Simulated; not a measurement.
# The hydrogen on a lattice site H_F in NaF (Fm-3m) at charge +1, part 3 of 3

Aim: the structure, spin and electronic states of H_F in NaF (Fm-3m) with charge +1. The model is a cell of 54 host atoms with 1 F taken out and 1 H put in.

Plane-wave PAW DFT, PBEsol; relaxation and single points of a defect supercell at fixed charge in a uniform background.

So far. Step 3 (Single point): Under PBEsol at the zone centre alone, the highest filled state is spin down, spread over 22 of 54 atoms, and the lowest empty one, 2.04 eV above it, is spin down, spread over 2 of 54 atoms.

**4. A variation**

Level of this step: plane-wave PAW DFT, PBEsol; relaxation of a defect supercell at fixed charge, one choice changed; PAW set soft_1.

The first relaxation is repeated from another random start, with a change in its input.

qp1_M1.try0/input.yaml

```yaml
crystal:
  lattice:
    - [0.0, 2.31390777, 2.31390777]
    - [2.31390777, 0.0, 2.31390777]
    - [2.31390777, 2.31390777, 0.0]
  atoms:
    - { symbol: Na, position: [0.0, 0.0, 0.0] }
    - { symbol: F, position: [0.5, 0.5, 0.5] }
  supercell: [3, 3, 3]
  defects: [{ substitution: { at: 27, symbol: H } }]
total_charge: 1
basis:
  ecutwfc: 420
  xc_grid: 2
hamiltonian:
  xc: pbesol
  pseudopotentials: { kind: paw, paw: { folder: soft_1 }, xc_functional: pbe }
kpoints:
  mp_grid: { grid: [1, 1, 1] }
magnetization:
  spin_polarized: true
  initial_magnetization: 1
  spin_locking: { lock_magnetization: hard }
scf:
  occupations: { method: fermi_dirac, width: 0.01 }
  max_iter: 80
output:
  forces: true
  charged_corrections:
    epsilon: 1.89
    static_epsilon: 5.29
    defect_position: [0.5, 0.5, 0.5]
relax:
  f_tol: 0.01
  max_steps: 40
  random_displacement: { amplitude: 0.1, seed: 7157 }
```

The run is started by

```
$ dft run input.yaml --threads 4 --pin off --max-ram 7536MiB --backend cpu --events-out ev --progress --plain --runs-dir out
```

Numbers of over 12 decimals in the logs are rounded to 6 here.

Log:

```text
[...]
Crystal: 54 atoms, lattice volume = 669.009 Å³
Basis set: ecut = 420 eV, 13107 PW (Γ), exchange–correlation on 144×144×144 points (8 copies of the dense FFT grid, shifted against one another)
Bands: 267, of which v1, the nominal top of the filled ones, is band 213 counted from 1 (212 counted from 0)
Symmetry: 1 space group operations
k-points: 1
[...]
Starting moments: Σ|m| = 1 μB on 54 of 54 sites
[...]
SCF iter   1: F=—  HF=-60823.885435 eV  |F-HF|=—  |Δ(HF+E_count)|=         —  Δρ=1.11e-1 (↑1.06e-1 ↓1.11e-1)  dr2=2.37e2  dr2_m=2.86e-1  M=1.000 μB ∫|m|=1.065 μB  β_m=0.30  ethr=3.10e-3  ⟨swp⟩=5.0  Hψ=1784  notcnv=0  defer=70
[...]
spin=Collinear: Kerker preconditioning applied to the charge; magnetization (m = ρ↑ − ρ↓) channel mixes plain (no charge-response kernel on spin).
SCF iter   2: F=—  HF=-60769.259634 eV  |F-HF|=—  |Δ(HF+E_count)|=    5.46e1  Δρ=5.41e-2 (↑4.97e-2 ↓5.41e-2)  dr2=6.64e1  dr2_m=2.07e-1  M=1.000 μB ∫|m|=1.060 μB  β_m=0.42  ethr=3.10e-3  ⟨swp⟩=3.0  Hψ=1002  notcnv=0  defer=100
[...]
SCF iter  23: F=-60744.520220 eV  HF=-60744.520220 eV  |F-HF|=6.12e-9  |Δ(HF+E_count)|=   7.30e-8  Δρ=2.18e-6 (↑1.25e-6 ↓2.18e-6)  dr2=3.37e-8  dr2_m=7.52e-9  M=1.000 μB ∫|m|=1.046 μB  ethr=5.88e-10  ⟨swp⟩=2.0  Hψ=967  notcnv=0
SCF 1 converged in 23 iterations: F = -60744.520220 eV  dr2 = 3.37e-8
[...]
relax step   1: F+E_penalty+E_count = -60744.52022018 eV  Δ(F+E_penalty+E_count) = +0.000e0 eV  max|allowed force component| = 9.705e-1 eV/Å  Δτ_max = 0.0000 Å  (23 SCF iters, dr2 threshold 2.50e-6 eV, accepted)
[...]
relax step   2: F+E_penalty+E_count = -60745.64425643 eV  Δ(F+E_penalty+E_count) = -1.124e0 eV  max|allowed force component| = 5.328e-1 eV/Å  Δτ_max = 0.1642 Å  (7 SCF iters, dr2 threshold 5.89e-5 eV, accepted)
[...]
relax step   5: F+E_penalty+E_count = -60746.24084063 eV  Δ(F+E_penalty+E_count) = -1.049e-5 eV  max|allowed force component| = 4.410e-2 eV/Å  Δτ_max = 0.0000 Å  (5 SCF iters, accepted)
[...]
relax step   7: F+E_penalty+E_count = -60746.24427394 eV  Δ(F+E_penalty+E_count) = -3.238e-9 eV  max|allowed force component| = 4.999e-3 eV/Å  Δτ_max = 0.0000 Å  (2 SCF iters, accepted)
NSCF: frozen V_eff on 1 k-points
[...]
SCF converged after 2 iterations
Magnetization: 1.0000 μB (213.0000 up, 212.0000 down)
Absolute magnetization: 1.0306 μB (∫|ρ↑−ρ↓|, with the PAW one-centre terms)
[...]
Per-site moments (μB) at R_I (Å): [(2.9456041563002074e-5, 0.936158), (-1.5343677362800265e-5, 0.952906), (0.000113906, 0.952906), [... 51 left out ...]
Free energy (F): -60746.244274 eV
[...]
Internal energy: -60746.244274 eV  (E = F + TS)
E sigma→0 (E₀):  -60746.244274 eV
Fermi energy:    1.876441 (↑ 4.026874, ↓ 1.873566) eV
[...]
--- Forces (eV/Å), atoms counted from 1 ---
  atom   1  Na     0.00000508     0.00004253     0.00030684
  atom   2  F     -0.00037330    -0.00050621    -0.00026794
  [... 7 atoms left out ...]
  atom  10  F      0.00001940     0.00138470     0.00138997
  [... 11 atoms left out ...]
  atom  22  F      0.00171868    -0.00009047     0.00196109
  [... 3 atoms left out ...]
  atom  26  F      0.00142977     0.00100466     0.00049454
  [... 1 atom left out ...]
  atom  28  H      0.00032259     0.00013090    -0.00160514
  atom  29  Na    -0.00005725     0.00029669     0.00391673
  [... 3 atoms left out ...]
  atom  33  Na     0.00002552     0.00449630     0.00011112
  [... 1 atom left out ...]
  atom  35  Na    -0.00425276    -0.00041635     0.00021948
  [... 9 atoms left out ...]
  atom  45  Na     0.00499939     0.00002867     0.00030773
  [... 1 atom left out ...]
  atom  47  Na     0.00018102    -0.00459105     0.00045358
  [... 3 atoms left out ...]
  atom  51  Na    -0.00030410     0.00010431    -0.00498642
  [... 3 atoms left out ...]
  max |Σ_I F_I| component: 3.11e-5 eV/Å
--- Charged-cell corrections in eV (Makov–Payne, q = +1.000 e, ε = 5.290) ---
[...]
E_corr1          = +0.449464  (monopole, q²α_M/2εL)
[...]
--- Band table (eV) ---
[...]
--- Relaxed structure (7 steps of the walk, 7 accepted, 0 SCFs on fresh bases) ---
  F+E_penalty+E_count = -60746.24427394 eV   max|allowed force component| = 4.999e-3 eV/Å
  atoms:
    - { symbol: Na, position: [0.001106, -0.002363, 0.000521] }
    - { symbol: F, position: [0.167463, 0.164043, 0.166995] }
    [... 7 atoms left out ...]
    - { symbol: F, position: [0.174317, 0.497659, 0.500557] }
    [... 11 atoms left out ...]
    - { symbol: F, position: [0.501057, 0.170876, 0.500564] }
    [... 3 atoms left out ...]
    - { symbol: F, position: [0.501040, 0.497606, 0.173909] }
    [... 1 atom left out ...]
    - { symbol: H, position: [0.501595, 0.497951, 0.500009] }
    - { symbol: Na, position: [0.320186, 0.316771, 0.681412] }
    [... 3 atoms left out ...]
    - { symbol: Na, position: [0.320109, 0.678580, 0.319647] }
    [... 1 atom left out ...]
    - { symbol: Na, position: [0.320165, 0.678533, 0.681473] }
    [... 9 atoms left out ...]
    - { symbol: Na, position: [0.682013, 0.316630, 0.319623] }
    [... 1 atom left out ...]
    - { symbol: Na, position: [0.681976, 0.316675, 0.681545] }
    [... 3 atoms left out ...]
    - { symbol: Na, position: [0.682083, 0.678630, 0.319565] }
    [... 3 atoms left out ...]
```

Wall time 52 s (4 threads of Arm Neoverse V2, shared host); peak memory 1.3 GiB; 3.3 min of CPU time.

The change under test: another random start. Keys that steer the run, such as step limits, occupations and the start, can differ too, as the input shows.

The steps of the relaxation:

```csv
step,energy less that of the first step (eV),largest force component (eV/Å)
1,0.0000,0.9705
2,-1.1240,0.5328
3,-1.5630,0.5572
4,-1.7206,0.0441
5,-1.7206,0.0441
6,-1.7241,0.0050
7,-1.7241,0.0050
```

The atoms that moved most (Å, from the sites as typed, ahead of the random displacement, the mean shift of all atoms taken out):

```csv
atom,dx,dy,dz,length
Na51,0.000,0.000,0.199,0.199
Na45,-0.199,0.000,0.000,0.199
Na47,0.000,0.198,0.000,0.198
Na33,0.000,-0.198,0.000,0.198
Na35,0.198,0.000,0.000,0.198
Na29,0.000,0.000,-0.197,0.197
F34,-0.046,0.000,-0.046,0.065
F32,0.000,0.046,-0.046,0.065
```

With the change (another random start) the relaxation ends 0.000 eV above the first, level with it.

From the caveats of place-levels on the PBEsol run of this state at the zone centre alone, each cut to its opening words:

- charge +1 (1 μB): its only k-point is the zone centre, where a defect's energies can be off by tenths of an eV or more
- charge +1 (1 μB): its alignment with the host at atomic sites is doubtful: the cell is too small to show whether the defect's potential has decayed: take a larger one

The relaxation ends 32 meV an atom lower than the displaced start, with a largest force component of 0.0050 eV/Å.

**5. Outcome**

```json
{
 "charge": "+1",
 "total moment": "1.00 μB, locked in the input",
 "energy gained in the first finished relaxation of this state as set up": "1.02 eV, from the randomly displaced start",
 "largest displacement from the ideal sites": "0.20 Å",
 "neighbours of H28": "Na 2.51, Na 2.51, Na 2.51, Na 2.51, Na 2.51, Na 2.52 Å",
 "move of H28 off its site": "0.01 Å",
 "highest filled state at the first k-point": "spin down, spread over 22 of 54 atoms",
 "lowest empty state at the first k-point": "2.04 eV above it, spin down, spread over 2 of 54 atoms",
 "largest moment in an atom's sphere": "0.75 μB on H28",
 "largest contact hyperfine coupling": "1354 MHz (1H, H28)"
}
```

**Reading.** At charge +1 the cell relaxes by 1.02 eV from its start (a figure that depends in part on that start) in its first finished relaxation; after the last one (PBEsol) atoms stand up to 0.20 Å from the ideal sites; at the first k-point the highest filled state is spread over 22 of 54 atoms and the lowest empty one lies 2.04 eV above it. place-levels (PBEsol) holds charge +1 at 1 μB. The energy fell by 1.022 eV from the randomly displaced start; against the sites as typed, Na47 ends farthest off, by 0.20 Å, once the mean shift is taken out. Against a neutral run at the same places, place-levels reads the difference in charge as narrow (0.68 Å where it is widest against the cell, wide from 1.39 Å); the carrier so read can be that of either run. With the change (another random start) the relaxation ends 0.000 eV above the first, level with it. Keep in mind: sampling at the zone centre alone can move energies of charged and open-shell states by tenths of an eV or more in cells of this size; PBEsol makes the gap too small and tends to spread out bound carriers.

[Logs are printed without paths, hosts, clocks, repeated set-up lines and the standing remarks that a program may print on its own settings, such as how far it seeks lower states.]

[Hosts, paths, dates, database ids (printed as entryN), source tags and the programs' standing remarks are cut or masked in the printed files.]

[A defect's name tells the site on which it was built; relaxed atoms can leave that site.]

[For some hosts the program warned that the k-mesh of the response run may be too coarse for force constants and the static dielectric constant; such warnings are not shown here.]
